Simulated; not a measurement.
**AlBO3 (R-3c): the host for defect calculations**

Before any defect goes in: AlBO3 (R-3c) at rest, and how it screens a charge.

Calculated with an electronic-structure code; plane-wave PAW DFT, PBEsol; relaxation of the host's cell and atoms, in the first sound run; inputs show where later runs differ.

### Step 1. The starting structure

Symmetry: R-3c, No. 167, trigonal system. The conventional cell has a = 4.505 Å, b = 4.505 Å, c = 13.903 Å, α = 90.00°, β = 90.00°, γ = 120.00°. Nearest to Al lie 6 O at 1.94 Å. Nearest to B lie 3 O at 1.39 Å. Nearest to O lie 1 B at 1.39 Å and 2 Al at 1.94 Å. Farther neighbours and most contacts between anions are not listed.

### Step 2. Host cell relaxation

Cell and atoms are relaxed together, until forces and stress fall under their thresholds.

Contents of cell/input.yaml:

```yaml
crystal:
  lattice:
    - [2.2527389, 1.3006194, 4.6343053]
    - [-2.2527389, 1.3006194, 4.6343053]
    - [0.0, -2.6012388, 4.6343053]
  atoms:
    - { symbol: Al, position: [1.0, 1.0, 0.0] }
    - { symbol: Al, position: [0.5, 0.5, 0.5] }
    - { symbol: B, position: [0.25, 0.25, 0.25] }
    - { symbol: B, position: [0.75, 0.75, 0.75] }
    - { symbol: O, position: [0.25, 0.942096, 0.557904] }
    - { symbol: O, position: [0.942096, 0.557904, 0.25] }
    - { symbol: O, position: [0.442096, 0.75, 0.057904] }
    - { symbol: O, position: [0.75, 0.057904, 0.442096] }
    - { symbol: O, position: [0.057904, 0.442096, 0.75] }
    - { symbol: O, position: [0.557904, 0.25, 0.942096] }
basis:
  ecutwfc: 420
  xc_grid: 2
hamiltonian:
  xc: pbesol
kpoints:
  mp_grid: { grid: [7, 7, 7] }
scf:
  occupations: { method: fixed }
  max_iter: 100
relax:
  f_tol: 0.005
  max_steps: 60
  cell: {}
output:
  forces: true
  stress: true
checkpoint:
  write: "../cell.run"
  compress: false
  write_wavefunctions: false
  write_every: 100000
```

Started as:

```console
$ dft run input.yaml --threads 32 --pin off --max-ram 84787MiB --backend cpu --events-out ev --progress --plain --runs-dir out
```

Numbers of over 12 decimals in the logs are rounded to 6 here.

Log:

```text
[... repeated set-up lines and file paths are left out, and long positions are rounded to six places ...]
Engine: dft, aarch64-unknown-linux-gnu
Pseudopotentials: kind: paw
Pseudopotential: Al, paw, valence charge 3, recommended cutoff 420 eV (normal), Al.paw
Pseudopotential: B, paw, valence charge 3, recommended cutoff 420 eV (normal), B.paw
Pseudopotential: O, paw, valence charge 6, recommended cutoff 420 eV (normal), O.paw
Functional definition: PBEsol
  exchange = pbesol_x
  correlation = pbesol_c
Crystal: 10 atoms, lattice volume = 81.470 Å³
Basis set: ecut = 420 eV, 1605 PW (Γ), exchange–correlation on 72×72×72 points (8 copies of the dense FFT grid, shifted against one another)
Bands: 34, of which v1, the nominal top of the filled ones, is band 24 counted from 1 (23 counted from 0)
Symmetry: 12 space group operations
Space group: R-3c (ITA 167), of the structure as read, at distance tolerance 4.3e-5 Å
k-points: 44 of 343
Non-local potential: Al, projectors of the file, l = 0: 2, l = 1: 2, l = 2: 1
Non-local potential: B, projectors of the file, l = 0: 2, l = 1: 2, l = 2: 1
Non-local potential: O, projectors of the file, l = 0: 2, l = 1: 2, l = 2: 1
PAW form: soft (Blöchl's): semilocal exchange-correlation on the pseudo side does not see the compensation charge
PAW frozen core: Al, regenerated for the run's functional, and the local potential with it (the file was generated under x = pbe(κ = 0.804, μ = 0.219515), c = pbe(β = 0.066725))
PAW frozen core: B, regenerated for the run's functional, and the local potential with it (the file was generated under x = pbe(κ = 0.804, μ = 0.219515), c = pbe(β = 0.066725))
PAW frozen core: O, regenerated for the run's functional, and the local potential with it (the file was generated under x = pbe(κ = 0.804, μ = 0.219515), c = pbe(β = 0.066725))
PAW one-centre angular grid: Al, 110 points (default); XC on 64 Gauss nodes
PAW one-centre angular grid: B, 110 points (default); XC on 64 Gauss nodes
PAW one-centre angular grid: O, 110 points (default); XC on 64 Gauss nodes
Initial density: superposition of atomic densities (neutral atoms: chi_scale 0, normalization atom), corrected by the library's trained network
Initial wavefunctions: pseudopotential atomic-orbital guess
Functional: x = pbesol(κ = 0.804, μ = 0.123457), c = pbesol(β = 0.046)
SCF iter   1: F=—  HF=-4731.999620 eV  |Δ(HF+E_count)|=         —  Δρ=1.45e-2  dr2=1.26e-1  Hψ=5721
preconditioner: auto → Resta (q_TF=auto, 2.498 Å⁻¹)  ε∞=3.7  [insulator: Δε(μ)=5.595 eV  Ē_g=17.441 eV  n_scr=20 (ndim 8)  ℏωp=28.5 eV  f_vac=0.000  ε∞_Penn≈3.7]
SCF iter   2: F=—  HF=-4731.962672 eV  |Δ(HF+E_count)|=   3.69e-2  Δρ=2.11e-3  dr2=2.78e-3  Hψ=2739
SCF iter   3: F=—  HF=-4731.962540 eV  |Δ(HF+E_count)|=   1.32e-4  Δρ=1.09e-3  dr2=7.06e-4  Hψ=1993
automatic band count: iteration 3 solves 33 bands in place of 34: the levels show a gap, and the empty bands left out lie too high to hold charge; the band table lists the bands solved (type scf.n_extra_bands for more)
SCF iter   4: F=—  HF=-4731.962564 eV  |Δ(HF+E_count)|=   2.40e-5  Δρ=1.55e-4  dr2=8.21e-6  Hψ=2198
SCF iter   5: F=—  HF=-4731.962585 eV  |Δ(HF+E_count)|=   2.10e-5  Δρ=2.23e-5  dr2=2.66e-7  Hψ=2188
SCF iter   6: F=-4731.962585 eV  HF=-4731.962585 eV  |Δ(HF+E_count)|=   7.68e-8  Δρ=3.54e-6  dr2=8.33e-9  Hψ=4593
SCF 1 converged in 6 iterations: F = -4731.962585 eV  dr2 = 8.33e-9
  greatest PAW one-centre occupation: 0.859 electrons in one spin orbital (limit 2), on the O atom at site 9 (counted from 0), in its partial waves of l = 0
relax step   1: F+E_penalty+E_count = -4731.96258501 eV  Δ(F+E_penalty+E_count) = +0.000e0 eV  max|allowed force component| = 4.750e-2 eV/Å  Δτ_max = 0.0000 Å  P = -5.237 GPa  Ω = 81.470 Å³  (6 SCF iters, dr2 threshold 1.00e-7 eV, accepted)
[... the SCF cycles and remarks between the steps are left out from here to the last step ...]
relax step   2: F+E_penalty+E_count = -4731.99393372 eV  Δ(F+E_penalty+E_count) = -3.135e-2 eV  max|allowed force component| = 2.784e-2 eV/Å  Δτ_max = 0.0003 Å  P = -2.404 GPa  Ω = 80.369 Å³  energy of the carried Pulay correction = +6.815e-3 eV  (5 SCF iters, dr2 threshold 1.00e-6 eV, accepted)
relax step   3: F+E_penalty+E_count = -4732.00652757 eV  Δ(F+E_penalty+E_count) = -1.259e-2 eV  max|allowed force component| = 2.271e-2 eV/Å  Δτ_max = 0.0039 Å  P = +0.247 GPa  Ω = 79.473 Å³  energy of the carried Pulay correction = +1.243e-2 eV  (5 SCF iters, dr2 threshold 1.00e-6 eV, accepted)
relax step   4: F+E_penalty+E_count = -4732.00641364 eV  Δ(F+E_penalty+E_count) = +1.139e-4 eV  max|allowed force component| = 3.714e-3 eV/Å  Δτ_max = 0.0001 Å  P = +0.015 GPa  Ω = 79.511 Å³  energy of the carried Pulay correction = +1.219e-2 eV  (4 SCF iters, dr2 threshold 4.52e-7 eV, accepted)
relax step   5: F+E_penalty+E_count = -4731.99584212 eV  Δ(F+E_penalty+E_count) = +1.057e-2 eV  max|allowed force component| = 3.140e-3 eV/Å  Δτ_max = 0.0000 Å  P = -0.228 GPa  Ω = 79.511 Å³  stress off target by 2.43e-1 GPa  SCF on the basis re-selected at this cell (its energy is not comparable with the rows above)  (5 SCF iters)
relax step   6: F+E_penalty+E_count = -4731.99644653 eV  Δ(F+E_penalty+E_count) = -6.044e-4 eV  max|allowed force component| = 1.091e-3 eV/Å  Δτ_max = 0.0003 Å  P = +0.007 GPa  Ω = 79.425 Å³  energy of the carried Pulay correction = +5.421e-4 eV  (4 SCF iters, dr2 threshold 1.48e-7 eV, accepted)
iter 1 solved again at ethr=3.42e-8 eV; its pass at ethr=3.10e-3 eV (dr2=1.64e-5 eV) is discarded
SCF iter   1: F=—  HF=-4731.995907 eV  |Δ(HF+E_count)|=         —  Δρ=1.21e-5  dr2=2.58e-8  Hψ=9717
SCF iter   2: F=—  HF=-4731.995921 eV  |Δ(HF+E_count)|=   1.36e-5  Δρ=5.98e-6  dr2=8.75e-9  Hψ=2311
SCF iter   3: F=—  HF=-4731.995921 eV  |Δ(HF+E_count)|=   7.64e-9  Δρ=1.84e-6  dr2=1.38e-9  Hψ=2385
SCF iter   4: F=-4731.995921 eV  HF=-4731.995921 eV  |Δ(HF+E_count)|=  1.97e-10  Δρ=3.46e-7  dr2=8.73e-11  Hψ=5755
SCF 7 converged in 4 iterations: F = -4731.995921 eV  dr2 = 8.73e-11
relax step   7: F+E_penalty+E_count = -4731.99592066 eV  Δ(F+E_penalty+E_count) = +5.259e-4 eV  max|allowed force component| = 1.053e-3 eV/Å  Δτ_max = 0.0000 Å  P = +0.001 GPa  Ω = 79.425 Å³  stress off target by 2.65e-3 GPa  SCF on the basis re-selected at this cell (its energy is not comparable with the rows above)  (4 SCF iters)
basis re-selected at this cell: Δ(F+E_penalty+E_count) = +5.259e-4 eV, ΔP = -0.006 GPa vs the last step (what re-selecting the basis moved, of the pressure what is left beyond the Pulay correction that the steps carried, after the strain that the cell walked [...]
SCF converged after 4 iterations
Free energy (F): -4731.995921 eV
Harris-Foulkes:  -4731.995921 eV  (|F-HF|=3.64e-12)
Internal energy: -4731.995921 eV  (E = F + TS)
E sigma→0 (E₀):  -4731.995921 eV
Fermi energy:    7.190773 eV
--- Per-component energies (eV) ---
  E_band       = -4.325589
  E_kinetic    = 1217.396511
  E_local      = -2068.074320  (includes V_loc(G=0)·N_el)
  E_nonlocal   = 332.588623
  E_hartree    = 723.688314
  E_xc         = -583.801170
  E_vxc        = -700.966498  (∫ρ·V_xc dr)
  E_paw        = -1979.377884  (= ΣΔE_a)
  E_vpaw       = -232.661848  (= ΣTr[D̂ρ^β])
  E_aug_tail   = 0.015296  (compensation charges beyond the density's cutoff)
  E_ewald      = -2374.710717
  E_core_change = 0.279427  (= ΣΔE_core)
  E_smearing   = -0.000000  (= −TS)
  E_closure    = 0.000000  (closes the sum)
  Σ components = -4731.995921   (vs F -4731.995921, Δ=0.00e0)
--- Forces (eV/Å), atoms counted from 1 ---
  atom   1  Al    -0.00000000     0.00000000     0.00000000
  atom   2  Al     0.00000000    -0.00000000     0.00000000
  atom   3  B      0.00000000     0.00000000     0.00000000
  atom   4  B     -0.00000000    -0.00000000    -0.00000000
  atom   5  O      0.00052668    -0.00091223     0.00000000
  atom   6  O     -0.00105335     0.00000000     0.00000000
  [... 4 more lines of this table ...]
  max |Σ_I F_I| component: 6.94e-18 eV/Å
--- Stress (GPa, compression-positive) ---
       -0.000004      -0.000000      -0.000000
       -0.000000      -0.000004      -0.000000
       -0.000000      -0.000000       0.002651
  P = ⅓ Tr σ = 0.0009 GPa (0.009 kbar)
--- Relaxed structure (5 steps of the walk, 5 accepted, 2 SCFs on fresh bases) ---
  F+E_penalty+E_count = -4731.99592066 eV   max|allowed force component| = 1.053e-3 eV/Å   (the final SCF, on the basis selected at the relaxed cell)
  cell:  # Å, volume = 79.4253 Å³
    - [2.237652, 1.291909, 4.579133]
    - [-2.237652, 1.291909, 4.579133]
    - [0, -2.583818, 4.579133]
  atoms:
    - { symbol: Al, position: [1.000000, 1.000000, 1.1102230246251565e-16] }
    - { symbol: Al, position: [0.500000, 0.500000, 0.500000] }
    - { symbol: B, position: [0.250000, 0.250000, 0.250000] }
    - { symbol: B, position: [0.750000, 0.750000, 0.750000] }
    - { symbol: O, position: [0.250000, 0.941263, 0.558737] }
    - { symbol: O, position: [0.941263, 0.558737, 0.25] }
  [... 4 more lines of this table ...]
```

It took 2.5 s on 32 threads of Arm Neoverse V2, shared host; peak memory 0.56 GiB; 50 s of CPU time.

Step by step:

```
step  energy less that of the first step (eV)  largest force component (eV/Å)  pressure (GPa)  volume (Å³)
   1                                   0.0000                          0.0475           -5.24        81.47
   2                                  -0.0313                          0.0278           -2.40        80.37
   3                                  -0.0439                          0.0227            0.25        79.47
   4                                  -0.0438                          0.0037            0.02        79.51
   5                                  -0.0333                          0.0031           -0.23        79.51
   6                                  -0.0339                          0.0011            0.01        79.43
  7*                                  -0.0333                          0.0011            0.00        79.43
```

Relaxation steps marked * repeat the geometry before them on a plane-wave basis chosen anew for their cell, so energy and pressure can jump there. The log counts 2 steps on a newly chosen plane-wave basis, not all of them marked here; energy and pressure can jump at such steps.

Forces are held to the 12 operations that the run works with; a distortion that breaks them can't arise in this run.

```
conventional cell, symmetrised  before   after  change
                         a (Å)   4.505   4.475  -0.7 %
                         b (Å)   4.505   4.475  -0.7 %
                         c (Å)  13.903  13.737  -1.2 %
              volume (Å³/atom)    8.15    7.94  -2.5 %
```

This step gave:

* pressure: 8.81e-4 GPa

The relaxation ends with a largest force component of 0.0011 eV/Å and a pressure of 0.00 GPa.

### Step 3. Dielectric tensors of the host

The response to a uniform electric field gives the electronic dielectric tensor.

This step: plane-wave PAW DFPT, PBEsol; dielectric tensors, Born charges and zone-centre modes of the host.

Contents of eps/input.yaml:

```yaml
crystal:
  lattice:
    - [2.2376521246, 1.2919090565, 4.5791325286]
    - [-2.2376521246, 1.2919090565, 4.5791325286]
    - [0.0, -2.5838181129, 4.5791325286]
  atoms:
    - { symbol: Al, position: [1.0, 1.0, 0.0] }
    - { symbol: Al, position: [0.5, 0.5, 0.5] }
    - { symbol: B, position: [0.25, 0.25, 0.25] }
    - { symbol: B, position: [0.75, 0.75, 0.75] }
    - { symbol: O, position: [0.25, 0.9412632629, 0.5587367371] }
    - { symbol: O, position: [0.9412632629, 0.5587367371, 0.25] }
    - { symbol: O, position: [0.4412632629, 0.75, 0.0587367371] }
    - { symbol: O, position: [0.75, 0.0587367371, 0.4412632629] }
    - { symbol: O, position: [0.0587367371, 0.4412632629, 0.75] }
    - { symbol: O, position: [0.5587367371, 0.25, 0.9412632629] }
basis:
  ecutwfc: 420
hamiltonian:
  xc: pbesol
kpoints:
  mp_grid: { grid: [7, 7, 7] }
scf:
  occupations: { method: fixed }
  max_iter: 100
phonons:
  method: dfpt
  dielectric: true
  rigid_motions: translations
```

Log:

```text
[...]
Crystal: 10 atoms, lattice volume = 79.425 Å³
Basis set: ecut = 420 eV, 1563 PW (Γ), exchange–correlation on 72×72×72 points (8 copies of the dense FFT grid, shifted against one another)
Bands: 34, of which v1, the nominal top of the filled ones, is band 24 counted from 1 (23 counted from 0)
Symmetry: 12 space group operations
k-points: 172 of 343 (irreducible under 1 space group operation, time reversal used)
[...]
SCF iter   1: F=—  HF=-4732.033270 eV  |Δ(HF+E_count)|=         —  Δρ=1.47e-2  dr2=1.25e-1  Hψ=22379
[...]
SCF iter   8: F=-4731.995921 eV  HF=-4731.995921 eV  |Δ(HF+E_count)|=  5.46e-12  Δρ=1.19e-7  dr2=6.89e-12  Hψ=38811
SCF 1 converged in 8 iterations: F = -4731.995921 eV  dr2 = 6.89e-12
[...]
NSCF: frozen V_eff on 13 k-points
DFPT response loops at Γ: preconditioner auto → none (the input reference at scf.mixing.eps_inf says where Resta's filter doesn't serve); β = 0.50; Broyden in place of MSR1
SCF converged after 8 iterations
Free energy (F): -4731.995921 eV
[...]
Internal energy: -4731.995921 eV  (E = F + TS)
E sigma→0 (E₀):  -4731.995921 eV
Fermi energy:    7.190774 eV
[...]
--- Band table (eV; the first three rows and the last of 172) ---
[...]
--- Phonons (Γ-DFPT): 6 representative perturbations + reference, on 172 of 343 k-points (Σ response iterations 21) ---
  k mesh reduced under 1 symmetry operation, with k and −k counted as one. Each operation leaves every solved perturbation unchanged. A smaller set is not considered because the run solves the response to a homogeneous field
  ASR residual: 7.530e-5 → 0.000e0 eV/Å²; symmetrization residual: 9.807e-5 eV/Å²
  ASR residual per site (eV/Å²): 1.02e-5 1.02e-5 1.65e-5 1.65e-5 7.29e-5 7.53e-5 7.29e-5 7.29e-5 7.53e-5 7.29e-5
  Γ frequencies (cm⁻¹): 0.00 0.00 0.00 312.03 312.03 320.10 320.10 352.33 395.35 395.35 429.16 434.32 434.32 466.92 466.92 487.37 493.14 520.20 661.91 665.91 665.91 699.59 699.59 722.00 914.42 939.34 1243.70 1243.70 1249.98 1249.98
  ε∞ (high-frequency dielectric tensor):
        3.353654     0.000000    -0.000000
        0.000000     3.353654    -0.000000
        0.000000    -0.000000     3.064268
  ε⁰ (static dielectric tensor: ions relaxed, cell fixed):
        8.634704     0.000000     0.000000
        0.000000     8.634704    -0.000000
        0.000000    -0.000000     8.508549
  ε⁰ − ε∞ (ionic part):
        5.281050     0.000000     0.000000
        0.000000     5.281050     0.000000
        0.000000     0.000000     5.444281
  softest optical mode at Γ: 312.03 cm⁻¹; the repairs (sum rule, projections) moved no ω² at Γ by more than (8.68 cm⁻¹)²
  Born effective charges Z* (e; rows j = field, columns β = displacement):
    site 0:
         3.22045   -0.23663    0.00000
         0.23663    3.22045   -0.00000
        -0.00000   -0.00000    3.09733
    site 1:
         3.22045    0.23663   -0.00000
        -0.23663    3.22045   -0.00000
         0.00000   -0.00000    3.09733
    site 2:
         2.74602    0.00000    0.00000
        -0.00000    2.74602   -0.00000
         0.00000   -0.00000    1.30517
    site 3:
         2.74602   -0.00000    0.00000
        -0.00000    2.74602   -0.00000
        -0.00000   -0.00000    1.30517
    site 4:
        -1.79899    0.32880    0.25436
         0.32880   -2.17866    0.14685
         0.20362    0.11756   -1.46750
    site 5:
        -2.36849    0.00000    0.00000
        -0.00000   -1.60916   -0.29371
         0.00000   -0.23513   -1.46750
    site 6:
        -1.79899   -0.32880   -0.25436
        -0.32880   -2.17866    0.14685
        -0.20362    0.11756   -1.46750
    site 7:
        -1.79899    0.32880    0.25436
         0.32880   -2.17866    0.14685
         0.20362    0.11756   -1.46750
    site 8:
        -2.36849    0.00000    0.00000
        -0.00000   -1.60916   -0.29371
         0.00000   -0.23513   -1.46750
    site 9:
        -1.79899   -0.32880   -0.25436
        -0.32880   -2.17866    0.14685
        -0.20362    0.11756   -1.46750
  Z* charge neutrality: 8.630e-5 e pre-enforcement
  k-mesh period / interband length: 31.3 Å / 1.12 Å = 27.96 at k = (0.0000, 0.0000, 0.0000), direct gap 6.048 eV — 14 or more, which is no proof of convergence
  optical modes at Γ without the LO–TO term, one row a degenerate level:
      ω (cm⁻¹)  modes    IR ((D/Å)²/amu)
        312.03      2             0.0000
[...]
optical modes at Γ + LO–TO along q̂ = [1.0000, 0.0000, 0.0000]:
      ω (cm⁻¹)  modes    IR ((D/Å)²/amu)
[...]
optical modes at Γ + LO–TO along q̂ = [0.0000, 1.0000, 0.0000]:
      ω (cm⁻¹)  modes    IR ((D/Å)²/amu)
[...]
optical modes at Γ + LO–TO along q̂ = [0.0000, 0.0000, 1.0000]:
      ω (cm⁻¹)  modes    IR ((D/Å)²/amu)
[...]
466.92      2            56.2171
        493.14      1             0.0000
        504.34      1             1.6186
        520.20      1             0.0000
        665.91      2             0.0000
        699.59      2             7.4858
        722.00      1             0.0000
        852.18      1            38.5289
        914.42      1             0.0000
        939.34      1             0.0000
       1243.70      2           102.4627
       1249.98      2             0.0000
```

Wall time 23 s (32 threads); peak memory 1.9 GiB; 8.7 min of CPU time.

Electronic dielectric tensor:

```
3.35 0.00 0.00
0.00 3.35 0.00
0.00 0.00 3.06
```

Static dielectric tensor:

```
8.63 0.00 0.00
0.00 8.63 0.00
0.00 0.00 8.51
```

The principal values of the electronic dielectric tensor are 3.06, 3.35 and 3.35. The principal values of the static dielectric tensor are 8.51, 8.63 and 8.63.

[end of part 1 of 2]

[Logs are printed without paths, hosts, clocks, repeated set-up lines and the standing remarks that a program may print on its own settings, such as how far it seeks lower states.]

[Hosts, paths, dates, database ids (printed as entryN), source tags and the programs' standing remarks are cut or masked in the printed files.]

[Runs of the host that timed out are not shown.]

[For some hosts the program warned that the k-mesh of the response run may be too coarse for force constants and the static dielectric constant; such warnings are not always shown.]
